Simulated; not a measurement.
# SnO2 (P4_2/mnm): Hf_Sn, q = −1, part 2 of 2

Wanted: the geometry of Hf_Sn at charge −1 in SnO2 (P4_2/mnm), and the states that it brings. We take a cell of 72 host atoms with 1 Sn taken out and 1 Hf put in.

Plane-wave PAW DFT, r2SCAN; relaxation and single points of a defect supercell at fixed charge in a uniform background.

So far: Starting point; Relaxing the atoms, r2SCAN.

## (3) Levels and charges at this geometry

Level of this step: plane-wave PAW DFT, r2SCAN; single point of a charged defect supercell on the structure relaxed with r2SCAN; PAW set soft_1.

Defect states can disperse in a cell of this size, so the energy is taken again at a 2×2×2 shifted mesh, on the relaxed structure. This run also reports how far each state near the gap is spread, and the spin density at the nuclei.

The sampling is now a 2×2×2 shifted mesh.

Input file qm1_M1.point/input.yaml:

```yaml
crystal:
  checkpoint: "../qm1_M1.relax.run"
  host: checkpoint
total_charge: -1
basis:
  ecutwfc: 500
  xc_grid: 2
hamiltonian:
  xc: r2scan
  pseudopotentials: { kind: paw, paw: { folder: soft_1 } }
kpoints:
  mp_grid: { grid: [2, 2, 2], shift: [0.5, 0.5, 0.5] }
magnetization:
  spin_polarized: true
  initial_magnetization: 1
  spin_locking: { lock_magnetization: hard }
scf:
  occupations: { method: fermi_dirac, width: 0.01 }
  max_iter: 60
output:
  forces: true
  eigenvalues: true
  charged_corrections:
    epsilon: [4.6, 4.6, 4.91]
    static_epsilon: [13.48, 13.48, 10.42]
    defect_position: [0.5, 0.5, 0.666667]
  eigenstates: { localisation: true }
  populations: true
  efg: {}
  band_densities: [{ bands: [v1, v1] }, { bands: [c1, c1] }]
  write_density: true
  write_potential: true
  volumetric_format: npy
  elf: true
checkpoint:
  read: "../qm1_M1.relax.run"
  write: "../qm1_M1.point.run"
  compress: false
  write_wavefunctions: false
  write_every: 100000
```

Command:

```sh
> dft run input.yaml --threads 4 --pin off --max-ram 15073MiB --backend cpu --events-out ev --progress --plain --runs-dir out
```

Numbers of over 12 decimals in the logs are rounded to 6 here.

The program printed:

```text
[...]
crystal.checkpoint: the structure is that of <dir>, a `relax` run, at its step 4: its result, under r2scan at a charge of -1 e; 72 atoms read, 0 with a starting moment; crystal.structure_sha256 for this input is
Sn, Hf: output.efg is read without spin–orbit coupling, which moves field gradients at and beside such atoms by some per cent and up to a factor of two; PAW files take it under magnetization.noncollinear and magnetization.spin_orbit
[...]
Crystal: 72 atoms, lattice volume = 869.415 Å³
Basis set: ecut = 500 eV, 22119 PW (Γ), exchange–correlation on 144×144×144 points (8 copies of the dense FFT grid, shifted against one another)
Bands: 391, of which v1, the nominal top of the filled ones, is band 319 counted from 1 (318 counted from 0)
Symmetry: 1 space group operations
[...]
k-points: 4 of 8 (time reversal used)
[...]
Stability of the state it starts from, as read at its close in the collinear treatment: not read, because the mixer in use, unlike msr1, does not test its closes by its own steps (another_mixer); its run was given moments
Starting moments: Σ|m| = 1 μB on 72 of 72 sites; this step starts from the density that it was given
[...]
SCF iter   8: F=-181919.377598 eV  HF=-181919.377598 eV  |F-HF|=2.95e-8  |Δ(HF+E_count)|=   1.02e-8  Δρ=1.12e-6 (↑1.05e-6 ↓1.12e-6)  dr2=1.98e-8  dr2_τ=3.04e-10  dr2_m=1.49e-10  M=1.000 μB ∫|m|=1.058 μB  ethr=9.87e-12  ⟨swp⟩=7.5  Hψ=17204  notcnv=0
SCF 1 converged in 8 iterations: F = -181919.377598 eV  dr2 = 1.98e-8
[...]
this state was not tested for a lower state beside it, because the mixer in use, unlike msr1, does not test its closes by its own steps (another_mixer; see scf.mixing.algorithm and scf.lower_state_search)
SCF converged after 8 iterations
Magnetization: 1.0000 μB (319.0000 up, 318.0000 down)
Absolute magnetization: 1.0400 μB (∫|ρ↑−ρ↓|, with the PAW one-centre terms)
[...]
Per-site moments (μB) at R_I (Å): [(0.00872702, 0.847965), (0.00912587, 0.848338), (0.00844128, 0.847965), [... 69 left out ...]
Free energy (F): -181919.377598 eV
[...]
Internal energy: -181919.377598 eV  (E = F + TS)
E sigma→0 (E₀):  -181919.377598 eV
Fermi energy:    12.009018 (↑ 12.705568, ↓ 10.463423) eV
[...]
--- Forces (eV/Å), atoms counted from 1 ---
  atom   1  Sn     0.00288990     0.00385953    -0.00230847
  atom   2  Sn     0.00005825    -0.00307224     0.00463292
  [... 15 atoms left out ...]
  atom  18  O     -0.00189233    -0.00579390    -0.01447320
  [... 9 atoms left out ...]
  atom  28  O     -0.00636328     0.00565901     0.00935405
  [... 5 atoms left out ...]
  atom  34  O     -0.00641499     0.00360405    -0.01316189
  [... 1 atom left out ...]
  atom  36  O     -0.00892659    -0.00510731    -0.01605106
  [... 8 atoms left out ...]
  atom  45  O      0.00686673    -0.00473230     0.01082684
  [... 5 atoms left out ...]
  atom  51  O      0.00672614    -0.00668328    -0.00993120
  [... 4 atoms left out ...]
  atom  56  Sn     0.00143455    -0.00072141     0.00602615
  [... 5 atoms left out ...]
  atom  62  Sn     0.00069543     0.00221393    -0.00672077
  [... 5 atoms left out ...]
  atom  68  Hf    -0.00137719    -0.00021851    -0.00026611
  [... 2 atoms left out ...]
  atom  71  O      0.00283450     0.00615822     0.01309430
  [... 1 atom left out ...]
  max |Σ_I F_I| component: 1.21e-3 eV/Å
--- PAW observables at the nuclei: V_zz in 10²¹ V/m², potentials from the cell's mean, atoms counted from 1 ---
  [... 34 lines on atoms farther from the defect left out ...]
  atom  18  O  V_zz =    -7.289500   η = 0.7037   by run symmetry: allowed
            electrostatic potential = -627.275793 V   contact ρ = 2155.423434 e/Å³   contact ρ_s (e/Å³): all electrons +0.283223, valence +0.289545
  [... 18 lines on atoms farther from the defect left out ...]
  atom  28  O  V_zz =    +7.188648   η = 0.9344   by run symmetry: allowed
[...]
atom  34  O  V_zz =    +7.189686   η = 0.9346   by run symmetry: allowed
[...]
atom  36  O  V_zz =   -10.289413   η = 0.1205   by run symmetry: allowed
[...]
atom  45  O  V_zz =    +7.188938   η = 0.9346   by run symmetry: allowed
[...]
atom  51  O  V_zz =    +7.188593   η = 0.9344   by run symmetry: allowed
[...]
atom  56  Sn V_zz =    +4.831969   η = 0.3669   by run symmetry: allowed
[...]
atom  62  Sn V_zz =    +4.842472   η = 0.3626   by run symmetry: allowed
[...]
atom  68  Hf V_zz =   +20.280265   η = 0.4923   by run symmetry: allowed
[...]
atom  71  O  V_zz =    -7.287234   η = 0.7050   by run symmetry: allowed
[...]
F Makov-Payne    = n/a  (the rows are of the electrons' constant alone; dft place-levels tells what screens the charge)
[...]
--- Band table (eV; the first three rows and the last of 8) ---
[...]
[... further k-points left out ...]
--- Löwdin populations: 72 sites ---
  site symbol       q [e]    m [muB]
     0     Sn     12.1743     0.0280
     1     Sn     12.1733     0.0291
  [... 15 atoms left out ...]
    17      O      6.8225     0.0107
  [... 9 atoms left out ...]
    27      O      6.8245     0.0082
  [... 5 atoms left out ...]
    33      O      6.8245     0.0082
  [... 1 atom left out ...]
    35      O      6.8698     0.0086
  [... 8 atoms left out ...]
    44      O      6.8244     0.0082
  [... 5 atoms left out ...]
    50      O      6.8244     0.0082
  [... 4 atoms left out ...]
    55     Sn     12.1620     0.0222
  [... 5 atoms left out ...]
    61     Sn     12.1621     0.0222
  [... 5 atoms left out ...]
    67     Hf     24.4413     0.0083
  [... 2 atoms left out ...]
    70      O      6.8224     0.0107
  [... 1 atom left out ...]
  spilling = 0.004926 (of n_electrons = 637.000000)
--- Band densities, each state counted as filled ---
  window                                       electrons  max residual (eV)  cut levels
  bands: [v1, v1]                    1.000000 + 1.000000             1.8e-4           0
  bands: [c1, c1]                    1.000000 + 1.000000             6.1e-5           0
```

It took 8.2 min on 4 threads of Arm Neoverse V1, shared host; peak memory 8.3 GiB; 32 min of CPU time.

Reading the cycles: dr2 is the Hartree energy of the density residual (eV), the measure of convergence; HF is the Harris–Foulkes estimate of the energy, which meets the free energy F at convergence.

Under r2SCAN at a 2×2×2 shifted mesh the largest force component on this structure is 0.02 eV/Å.

States next to the filling edge at the first k-point, on the run's own zero (eigenstates.tsv). The participation number counts the atoms that a state is spread over, of 72; bands count from 0.

| spin | band | energy (eV) | occupation | participation | largest share on | share |
| --- | --- | --- | --- | --- | --- | --- |
| down | 312 | 8.454 | 1.00 | 40.3 | O17 | 0.04 |
| down | 313 | 8.459 | 1.00 | 39.4 | O29 | 0.04 |
| down | 314 | 8.545 | 1.00 | 35.0 | O6 | 0.05 |
| down | 315 | 8.556 | 1.00 | 34.6 | O24 | 0.04 |
| down | 316 | 8.567 | 1.00 | 49.1 | O28 | 0.02 |
| down | 317 | 8.892 | 1.00 | 48.8 | O70 | 0.02 |
| down | 318 | 12.034 | 0.00 | 68.6 | Sn1 | 0.02 |
| down | 319 | 13.473 | 0.00 | 47.4 | Sn44 | 0.04 |
| down | 320 | 13.486 | 0.00 | 38.5 | Hf68 | 0.08 |
| down | 321 | 13.751 | 0.00 | 59.0 | Sn7 | 0.04 |
| down | 322 | 14.142 | 0.00 | 15.3 | Hf68 | 0.23 |
| up | 313 | 8.441 | 1.00 | 39.3 | O29 | 0.04 |
| up | 314 | 8.527 | 1.00 | 35.1 | O6 | 0.05 |
| up | 315 | 8.538 | 1.00 | 34.6 | O24 | 0.04 |
| up | 316 | 8.549 | 1.00 | 49.1 | O28 | 0.03 |
| up | 317 | 8.874 | 1.00 | 48.8 | O70 | 0.02 |
| up | 318 | 11.984 | 1.00 | 68.6 | Sn1 | 0.02 |
| up | 319 | 13.425 | 0.00 | 47.4 | Sn44 | 0.04 |
| up | 320 | 13.444 | 0.00 | 39.9 | Hf68 | 0.08 |
| up | 321 | 13.705 | 0.00 | 59.1 | Sn7 | 0.04 |
| up | 322 | 14.109 | 0.00 | 22.0 | Hf68 | 0.18 |
| up | 323 | 14.151 | 0.00 | 30.4 | Hf68 | 0.14 |

Under r2SCAN at the first k-point of a 2×2×2 shifted mesh, the highest filled state is spin up, spread over 69 of 72 atoms, and the lowest empty one, 0.05 eV above it, is spin down, spread over 69 of 72 atoms.

Löwdin populations of the atoms near the centre, and their excess over far atoms of the same element, which can also hold differences between inequivalent host sites (the log counts sites from 0):

| atom | distance from the centre (Å) | electrons | excess |
| --- | --- | --- | --- |
| Hf68 | 0.01 | 24.441 | - |
| O71 | 2.07 | 6.822 | -0.048 |
| O34 | 2.07 | 6.824 | -0.045 |
| O51 | 2.07 | 6.824 | -0.045 |
| O18 | 2.07 | 6.822 | -0.047 |
| O28 | 2.08 | 6.824 | -0.045 |
| O45 | 2.08 | 6.824 | -0.045 |
| Sn56 | 3.20 | 12.162 | -0.011 |

The atoms' spheres hold 0.59 of the 1 μB, none over 0.02 μB.

Contact couplings A = (2/3) μ0 ge μB gN μN ρs / (2S h), for each element's most abundant magnetic isotope:

| atom | isotope | distance from the centre (Å) | contact spin density (e/Å³) | A (MHz) |
| --- | --- | --- | --- | --- |
| Sn8 | 119Sn | 7.45 | 6.35 | -1577.2 |
| Sn2 | 119Sn | 7.45 | 6.35 | -1576.4 |
| Sn1 | 119Sn | 5.85 | 6.08 | -1509.3 |
| Sn55 | 119Sn | 5.85 | 6.07 | -1508.2 |
| Sn37 | 119Sn | 5.86 | 5.93 | -1472.0 |
| Sn19 | 119Sn | 5.86 | 5.92 | -1471.2 |
| Sn50 | 119Sn | 4.76 | 5.80 | -1440.2 |
| Sn32 | 119Sn | 4.76 | 5.79 | -1437.5 |
| Sn44 | 119Sn | 5.74 | 5.75 | -1428.4 |
| Sn38 | 119Sn | 5.73 | 5.75 | -1427.8 |

Spin density in the ab plane at fractional z = 0.667, through the centre, with atoms of Sn and O and Hf within 0.45 Å of it.

Ten even steps from '0' (-0.40 × 1e-2 e/Å³) to '9' (3.40 × 1e-2 e/Å³), each cell a mean:
```
011111111111100111111111110
111111111111111211111111111
111111112321111111111133111
111111114631111111111145211
111111112321111111111122111
111111111111111111101111111
111111111111111112210111111
111363111111111115931111111
111353111111111113421111111
211111111111111111111111112
111111111111111111111111121
011111111111111111111111110
012111111111111111111111110
121111111111111111111111111
111111111211111111111122111
111111116721111111111255211
111111014621111111111133111
111111101111111111111111111
111111111111111111111111111
111342111111111124521111111
111352111111111114521111111
111121111111221111111111111
111111111112111111111111111
011111111111100111111111110
```
Columns run along a (9.5 Å), rows up along b (9.5 Å). Atoms in or near the plane, at fractional coordinates: Sn at (0.00, 0.00), O at (0.15, 0.15), O at (0.35, 0.35), Sn at (0.00, 0.50), O at (0.15, 0.65), O at (0.35, 0.85), Sn at (0.50, 0.00), O at (0.65, 0.15), O at (0.85, 0.35), Hf at (0.50, 0.50), O at (0.65, 0.65), O at (0.85, 0.85).

ELF in the ab plane at fractional z = 0.667, through the centre, with atoms of Sn and O and Hf within 0.45 Å of it. It is the smooth field of the valence electrons, not physical close to the nuclei.

Ten even steps from '_' (0.00) to '@' (0.85), each cell a mean:
```
____::..______..----::..______....________::==--::..__
..::....____..**%%@@##--::....::..______==%%@@%%**::..
......______==%%@@%%@@%%--......______..**@@@@%%@@**::
____________==%%%%==##@@**..__________..**@@**++@@%%--
____________::**%%%%@@@@**..____________--%%%%@@@@%%--
__..--++++--..::++%%%%**--____::==++==::..--##%%##++..
__==%%@@@@%%==....::::..____::**@@@@@@##::....::..____
..**@@%%**%%%%--____________--%%@@####@@**..__________
..++@@%%++%%@@==____________::##@@**##@@##::________..
::::**@@@@@@%%--________::==----##@@@@@@**..____....::
__..::==##**==..______--%%@@@@++::++##**::______..::__
____........________..**@@@@@@%%--__....______......__
____::..______..==--..==@@@@@@%%::________::==--::..__
..::....____..**%%@@**--++####--________==%%@@%%++::..
......______==%%@@%%@@##::....________..**@@@@%%@@**::
____________==%%%%==##@@**..__________..**@@**++@@%%--
____________::**@@%%@@@@**..__________..==%%%%@@@@%%--
__..--++++::..::**%%%%**::____::==++==....--##%%##==..
__==%%@@@@##==....::::..____::**@@@@%%**::....::..____
..**@@%%**%%##--____________--%%@@####%%**..__________
..++@@%%++%%@@==__________..::##@@**##@@##::________..
::::**@@@@@@%%--______....::::--%%@@@@@@**..____....::
__..::==##**==..____..::..____..--**##++::______..::__
____........________....______........________......__
```
Columns run along a (9.5 Å), rows up along b (9.5 Å). Atoms in or near the plane, at fractional coordinates: Sn at (0.00, 0.00), O at (0.15, 0.15), O at (0.35, 0.35), Sn at (0.00, 0.50), O at (0.15, 0.65), O at (0.35, 0.85), Sn at (0.50, 0.00), O at (0.65, 0.15), O at (0.85, 0.35), Hf at (0.50, 0.50), O at (0.65, 0.65), O at (0.85, 0.85).

Electrostatic potential energy in the ab plane at fractional z = 0.667, through the centre, with atoms of Sn and O and Hf within 0.45 Å of it. With pseudopotentials it is smooth inside the atoms' cores, unlike the true potential.

Values in eV, 13 rows by 16 columns, each cell a mean:
```
 -5  -9  11  15  16  11  -1 -10  -5  -9  11  15  16  11  -1  -9
  3  10  13  14   5 -22 -12   5   3  10  13  14   5 -23 -13   5
 15  15  13  12   6 -14  -1  15  15  15  13  12   6 -14  -1  15
 16  12  -4   4  11  13  15  15  15  11  -5   3  11  13  15  15
  9  -3 -27 -10  13  13  12   9   8  -2 -26 -11  14  13  12   9
 -9  -5   3  12  15  13   2 -15 -17  -4   3  12  15  13   3 -11
 10 -13  10  15  16  12  -4 -19 -15 -14   9  15  16  13  -5   0
-10   1  12  15  12  -4  -2  -8 -12   1  11  15  12  -5  -3  -8
 12  13  13  13   1 -27 -13  12  11  13  13  13   1 -26 -14  13
 16  15  12  11  10   4  11  16  16  15  12  11  10   5  12  16
 14   2 -23  -7  12  13  14  14  14   2 -23  -8  12  13  14  14
 -4  -2 -16   1  15  14   9  -2  -4  -2 -15   1  15  14   9  -2
  4 -12  10  15  16  13  -4  -5   4 -12  10  15  16  13  -4  -5
```
Columns run along a (9.5 Å; values clipped at the 3rd and 97th percentile), rows up along b (9.5 Å). Atoms in or near the plane, at fractional coordinates: Sn at (0.00, 0.00), O at (0.15, 0.15), O at (0.35, 0.35), Sn at (0.00, 0.50), O at (0.15, 0.65), O at (0.35, 0.85), Sn at (0.50, 0.00), O at (0.65, 0.15), O at (0.85, 0.35), Hf at (0.50, 0.50), O at (0.65, 0.65), O at (0.85, 0.85).

From the caveats of place-levels on the r2SCAN run of this state at a 2×2×2 shifted mesh, each cut to its opening words:

- charge −1 (1 μB): it parts from the run at its places by a charge that spreads by about 3.9 Å along one vector (1.7 Å or more is wide), by its potential at epsilon [4.6, 4.6, [...]
- charge −1 (1 μB): a band-filling correction moves a carrier to the host's band edge, which changes its energy by -1.217 eV
- charge −1 (1 μB): flagged: stability check not made

## (4) What came out

| Item | Value |
| --- | --- |
| charge | −1 |
| total moment | 1.00 μB, locked in the input |
| energy gained in the first finished relaxation of this state as set up | 1.62 eV, from the randomly displaced start |
| largest displacement from the ideal sites | 0.01 Å |
| neighbours of Hf68 | O 2.07, O 2.07, O 2.08, O 2.08, O 2.08, O 2.08 Å |
| move of Hf68 off its site | 0.00 Å |
| highest filled state at the first k-point | spin up, spread over 69 of 72 atoms |
| lowest empty state at the first k-point | 0.05 eV above it, spin down, spread over 69 of 72 atoms |

**Reading.** At charge −1 the cell relaxes by 1.62 eV from its start (a figure that depends in part on that start) in its first finished relaxation; after the last one (r2SCAN) atoms stand up to 0.01 Å from the ideal sites; at the first k-point the highest filled state is spread over 69 of 72 atoms and the lowest empty one lies 0.05 eV above it. place-levels (r2SCAN) holds charge −1 at 1 μB, and puts (0/−1) at 1.81 eV (with band filling) above the valence top, with a gap of 1.80 eV. The energy fell by 1.619 eV from the randomly displaced start; against the sites as typed, O18 ends farthest off, by 0.01 Å, once the mean shift is taken out. Against a neutral run at the same places, place-levels reads the difference in charge as wide (3.92 Å where it is widest against the cell, wide from 1.66 Å); the carrier so read can be that of either run. Under r2SCAN at a 2×2×2 shifted mesh, the place-levels run that reads this state adds a band-filling term of -1.22 eV, which it does where it finds carriers beyond a band edge of the host. Under r2SCAN the spin or a carrier reads as spread out; as far as it is, those hyperfine couplings shrink as the cell grows and aren't those of a centre alone. What this leaves open: r2SCAN makes the gap too small and tends to spread out bound carriers; spin–orbit coupling, which can matter with heavy atoms, is left out.

[Logs are printed without paths, hosts, clocks, repeated set-up lines and the standing remarks that a program may print on its own settings, such as how far it seeks lower states.]

[Hosts, paths, dates, database ids (printed as entryN), source tags and the programs' standing remarks are cut or masked in the printed files.]

[A defect's name tells the site on which it was built; relaxed atoms can leave that site.]

[For some hosts the program warned that the k-mesh of the response run may be too coarse for force constants and the static dielectric constant; such warnings are not shown here.]
